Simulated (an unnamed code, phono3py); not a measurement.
# SnTe (Fm-3m): solver, mesh and scattering choices in phono3py, part 5 of 5

Aim: with force constants in hand, see how mesh, solver, isotopes and boundaries change the conductivity of SnTe.

The unnamed code and phono3py 4.10.0; DFT LDA, scalar-relativistic, plane waves, PAW; PAW set soft_1 (the session's first sound run).

So far, κ at 300 K (W/m/K): step 3 (relaxation-time solution) 5.39; step 17 (adding coherences, third order supercell 3×3×3, supercell 6×6×6) 5.48; step 18 (Gaussian smearing, third order supercell 3×3×3, supercell 6×6×6) 5.25; step 19 (Gaussian smearing, third order supercell 3×3×3, supercell 6×6×6 (run 2)) 5.12; step 21 (a changed mass, third order supercell 3×3×3, supercell 6×6×6) 4.89.

The database entry behind the starting cell differs from later determinations by our own check (about 0.3 % short), so it need not match the best structure at ambient conditions.

**22. Mass disorder, third order supercell 3×3×3, supercell 6×6×6**

Level of this step: DFT LDA, scalar-relativistic, plane waves, PAW; PAW set soft_1; phono3py on the unnamed code's force constants (phono3py).

A typed mass variance takes the place of the natural one on the sites of one element, as a model of more or less disorder.

Input file phono3py.yaml:

```yaml
phono3py:
  version: "4.10.0"
  frequency_unit_conversion_factor: 15.633302
  symmetry_tolerance: 1.00000e-05

physical_unit:
  atomic_mass: "AMU"
  length: "angstrom"

space_group:
  type: "Fm-3m"
  number: 225
  Hall_symbol: "-F 4 2 3"

primitive_matrix:
- [  1.000000000000000,  0.000000000000000,  0.000000000000000 ]
- [  0.000000000000000,  1.000000000000000,  0.000000000000000 ]
- [  0.000000000000000,  0.000000000000000,  1.000000000000000 ]

supercell_matrix:
- [   3,   0,   0 ]
- [   0,   3,   0 ]
- [   0,   0,   3 ]

# [primitive_cell block left out]
unit_cell:
  lattice:
  - [     0.000000000000000,     3.117845354600000,     3.117845354600000 ] # a
  - [     3.117845354600000,     0.000000000000000,     3.117845354600000 ] # b
  - [     3.117845354600000,     3.117845354600000,     0.000000000000000 ] # c
  points:
  - symbol: Sn # 1
    coordinates: [  0.000000000000000,  0.000000000000000,  0.000000000000000 ]
    mass: 118.710000
    reduced_to: 1
  - symbol: Te # 2
    coordinates: [  0.500000000000000,  0.500000000000000,  0.500000000000000 ]
    mass: 127.600000
    reduced_to: 2

# [supercell block left out]
phonon_supercell_matrix:
- [   6,   0,   0 ]
- [   0,   6,   0 ]
- [   0,   0,   6 ]

# [phonon_primitive_cell block left out]
# [phonon_supercell block left out]
```

On the command line:

```console
$ phono3py phono3py.yaml --mesh 17 17 17 --br --isotope --mv 0.003 0.0002839 --ts 50 100 150 200 300 400 500 600 800
```

The log of the run:

```text
Rust backend (phonors) using rayon (8 threads).
Running in phono3py.load mode.
Spglib version 2.8.0
----------------------------- General settings -----------------------------
Run mode: conductivity-RTA
HDF5 data compression filter: gzip
Crystal structure was read from "phono3py.yaml".
Supercell (dim): [3 3 3]
Phonon supercell (dim-fc2): [6 6 6]
Primitive matrix:
  [1. 0. 0.]
  [0. 1. 0.]
  [0. 0. 1.]
Spacegroup: Fm-3m (225)
Use -v option to watch primitive cell, unit cell, and supercell structures.
fc3 was read from "fc3.hdf5".
fc2 was read from "fc2.hdf5".
----------------------------- Force constants ------------------------------
Max drift of fc3: 0.00000300 (zyy) 0.00000300 (zyy) 0.00000300 (zyy)
Max drift of fc2: -0.00001500 (xx) -0.00001500 (xx)
--------------------------- Calculation settings ---------------------------
Non-analytical term correction (NAC): True
BZ integration: Tetrahedron-method
Temperature:  50.0  100.0  150.0  200.0  300.0 ... 800.0
Cutoff frequency: 0.01
Mesh sampling: [ 17 17 17 ]
Generating grid system ... [ 17 17 17 ]
fc3-r2q-transformation over three atoms: True
--------------------------- Phonon calculations ----------------------------
Running harmonic phonon calculations...
-------------------- Lattice thermal conductivity (RTA) --------------------
Running heat capacity calculations...
Running velocity calculations...
Running isotope scattering calculations with tetrahedron method...
======================= Grid point 0 (1/165) =======================
q-point: ( 0.00  0.00  0.00)
Boundary mean free path (millimeter): 1000.000
Mass variance parameters: 3.00e-03 2.84e-04
Number of triplets: 165
Frequency     group velocity (x, y, z)     |gv|
  -0.002   (   0.000    0.000    0.000)    0.000
  -0.002   (   0.000    0.000    0.000)    0.000
  -0.002   (   0.000    0.000    0.000)    0.000
   0.860   (   0.000    0.000    0.000)    0.000
   0.860   (   0.000    0.000    0.000)    0.000
   0.860   (   0.000    0.000    0.000)    0.000
======================= Grid point 1 (2/165) =======================
q-point: ( 0.06  0.00  0.00)
Boundary mean free path (millimeter): 1000.000
Mass variance parameters: 3.00e-03 2.84e-04
Number of triplets: 489
Frequency     group velocity (x, y, z)     |gv|
   0.391   ( -12.885   12.885   12.885)   22.317
   0.391   ( -12.885   12.885   12.885)   22.317
   0.535   ( -18.431   18.431   18.431)   31.924
   1.392   ( -28.763   28.763   28.763)   49.820
   1.392   ( -28.763   28.763   28.763)   49.820
   1.949   ( -51.609   51.609   51.609)   89.389
[162 grid points left out]
======================= Grid point 1322 (165/165) =======================
q-point: ( 0.71  0.47  0.24)
Boundary mean free path (millimeter): 1000.000
Mass variance parameters: 3.00e-03 2.84e-04
Number of triplets: 1305
Frequency     group velocity (x, y, z)     |gv|
   1.358   (   0.000    6.052    0.304)    6.059
   1.454   (  -0.000   -4.542   -8.687)    9.803
   2.583   (  -0.000    1.609    1.999)    2.567
   2.599   (   0.000    1.796   -0.257)    1.814
   2.813   (   0.000   10.318   -9.254)   13.860
   3.103   (   0.000   -5.627    1.292)    5.773
=================== End of collection of collisions ===================
----------- Thermal conductivity (W/m-k) with tetrahedron method -----------
#  T(K)        xx         yy         zz         yz         xz         xy
   50.0      18.275     18.275     18.275      0.000      0.000     -0.000
  100.0      11.794     11.794     11.794      0.000     -0.000     -0.000
  150.0       8.715      8.715      8.715      0.000     -0.000     -0.000
  200.0       6.908      6.908      6.908      0.000      0.000     -0.000
  300.0       4.883      4.883      4.883      0.000      0.000     -0.000
  400.0       3.776      3.776      3.776      0.000      0.000     -0.000
  500.0       3.079      3.079      3.079      0.000      0.000     -0.000
  600.0       2.600      2.600      2.600      0.000      0.000     -0.000
  800.0       1.982      1.982      1.982      0.000      0.000     -0.000

Thermal conductivity related properties were written into
"kappa-m171717.hdf5".
Summary of calculation was written in "phono3py.yaml".
```

The job ended after 23 s (8 threads of AMD EPYC 7R43, shared host; peak memory 0.13 GiB; 2.2 min of CPU time).

This step gave:

```
κ at 300 K            : 4.883 W/m/K
κ xx, yy, zz at 300 K : 4.883, 4.883, 4.883 W/m/K
```

W/m/K. Kappa, by row:

```
T (K)     xx     yy     zz  yz  xz  xy
   50  18.28  18.28  18.28   0   0   0
  100  11.79  11.79  11.79   0   0   0
  150  8.715  8.715  8.715   0   0   0
  200  6.908  6.908  6.908   0   0   0
  300  4.883  4.883  4.883   0   0   0
  400  3.776  3.776  3.776   0   0   0
  500  3.079  3.079  3.079   0   0   0
  600    2.6    2.6    2.6   0   0   0
  800  1.982  1.982  1.982   0   0   0
```

κ at 300 K goes from 5.39 in the base run to 4.88 W/(m K).

**23. An input with a fault, third order supercell 3×3×3, supercell 6×6×6**

This input was changed on purpose, to see how the program answers.

phono3py.yaml is that of step 22.

On the command line:

```console
$ phono3py phono3py.yaml --mesh 7 7 7 --br --isotope --mv 1e-4 1e-4 1e-4 --ts 300
```

The log of the run:

```text
Rust backend (phonors) using rayon (8 threads).
Running in phono3py.load mode.
Spglib version 2.8.0
----------------------------- General settings -----------------------------
Run mode: conductivity-RTA
HDF5 data compression filter: gzip
Crystal structure was read from "phono3py.yaml".
Supercell (dim): [3 3 3]
Phonon supercell (dim-fc2): [6 6 6]
Primitive matrix:
  [1. 0. 0.]
  [0. 1. 0.]
  [0. 0. 1.]
Spacegroup: Fm-3m (225)
Use -v option to watch primitive cell, unit cell, and supercell structures.
fc3 was read from "fc3.hdf5".
fc2 was read from "fc2.hdf5".
----------------------------- Force constants ------------------------------
Max drift of fc3: 0.00000300 (zyy) 0.00000300 (zyy) 0.00000300 (zyy)
Max drift of fc2: -0.00001500 (xx) -0.00001500 (xx)
--------------------------- Calculation settings ---------------------------
Non-analytical term correction (NAC): True
BZ integration: Tetrahedron-method
Temperature:  300.0
Cutoff frequency: 0.01
Mesh sampling: [ 7 7 7 ]
Generating grid system ... [ 7 7 7 ]
fc3-r2q-transformation over three atoms: True
--------------------------- Phonon calculations ----------------------------
Running harmonic phonon calculations...
-------------------- Lattice thermal conductivity (RTA) --------------------
Running heat capacity calculations...
Running velocity calculations...
Running isotope scattering calculations with tetrahedron method...
ValueError: mass_variances must have shape (num_band / 3,)
```

Wall time 5.6 s (8 threads); peak memory 0.13 GiB.

The run ended with an error.

The program's message: “ValueError: mass_variances must have shape (num_band / 3,)”

The fault put into the input: one mass variance too many.

**24. What came out**

```json
{
  "κ at 300 K, RTA, natural isotopes, mesh 17×17×17": "5.39 W/m/K",
  "κ at 300 K, RTA, pure, mesh 17×17×17": "5.56 W/m/K",
  "κ at 300 K, LBTE, mesh 17×17×17": "6.89 W/m/K",
  "κ at 300 K, with coherences, mesh 17×17×17": "5.48 W/m/K"
}
```

On these constants κ of SnTe at 300 K is 5.39 W/(m K) in the base run, by relaxation time; smearing and coherences move that between 5.12 and 5.48. The full solution gives 6.89 W/(m K) (phono3py, mesh 17×17×17). On the same constants and mesh the unnamed code's figure, which includes its coherence part, and phono3py's, which doesn't, differ by up to 6.3 %; with phono3py's own coherence part added, which is defined differently, the largest difference is 0.27 %. The last step of the mesh series (19 to 25) moves κ at 300 K by +0.8 %, while the coarsest mesh gives 88 % of the densest value. Normal processes make 58 % of the three-phonon scattering at 300 K, weighting modes by their heat capacity. A boundary length of 0.3 µm leaves 96 % of κ at 300 K. A boundary length of 100 µm leaves 100 % of κ at 300 K. Scaling the mass of Te by 0.8 at fixed force constants, a model exercise, multiplies the isotope-free κ by 0.880. A mass variance of 0.003 on the Sn sites leaves 91 % of the base value. The PAW files were made for PBE and are used here under another functional, for which the program regenerates the frozen cores.

[Logs are printed without paths, hosts, clocks, repeated set-up lines and the standing remarks that a program may print on its own settings, such as how far it seeks lower states.]

[Hosts, paths, dates, database ids (printed as entryN), source tags and the programs' standing remarks are cut or masked in the printed files.]

[A step with changed settings may run another functional than the one named; its input shows which.]

[Pressures of single members of a volume series are the stress at the run's cutoff; with an incomplete basis they can lie off −dE/dV of the same runs, and they are not shown converged.]
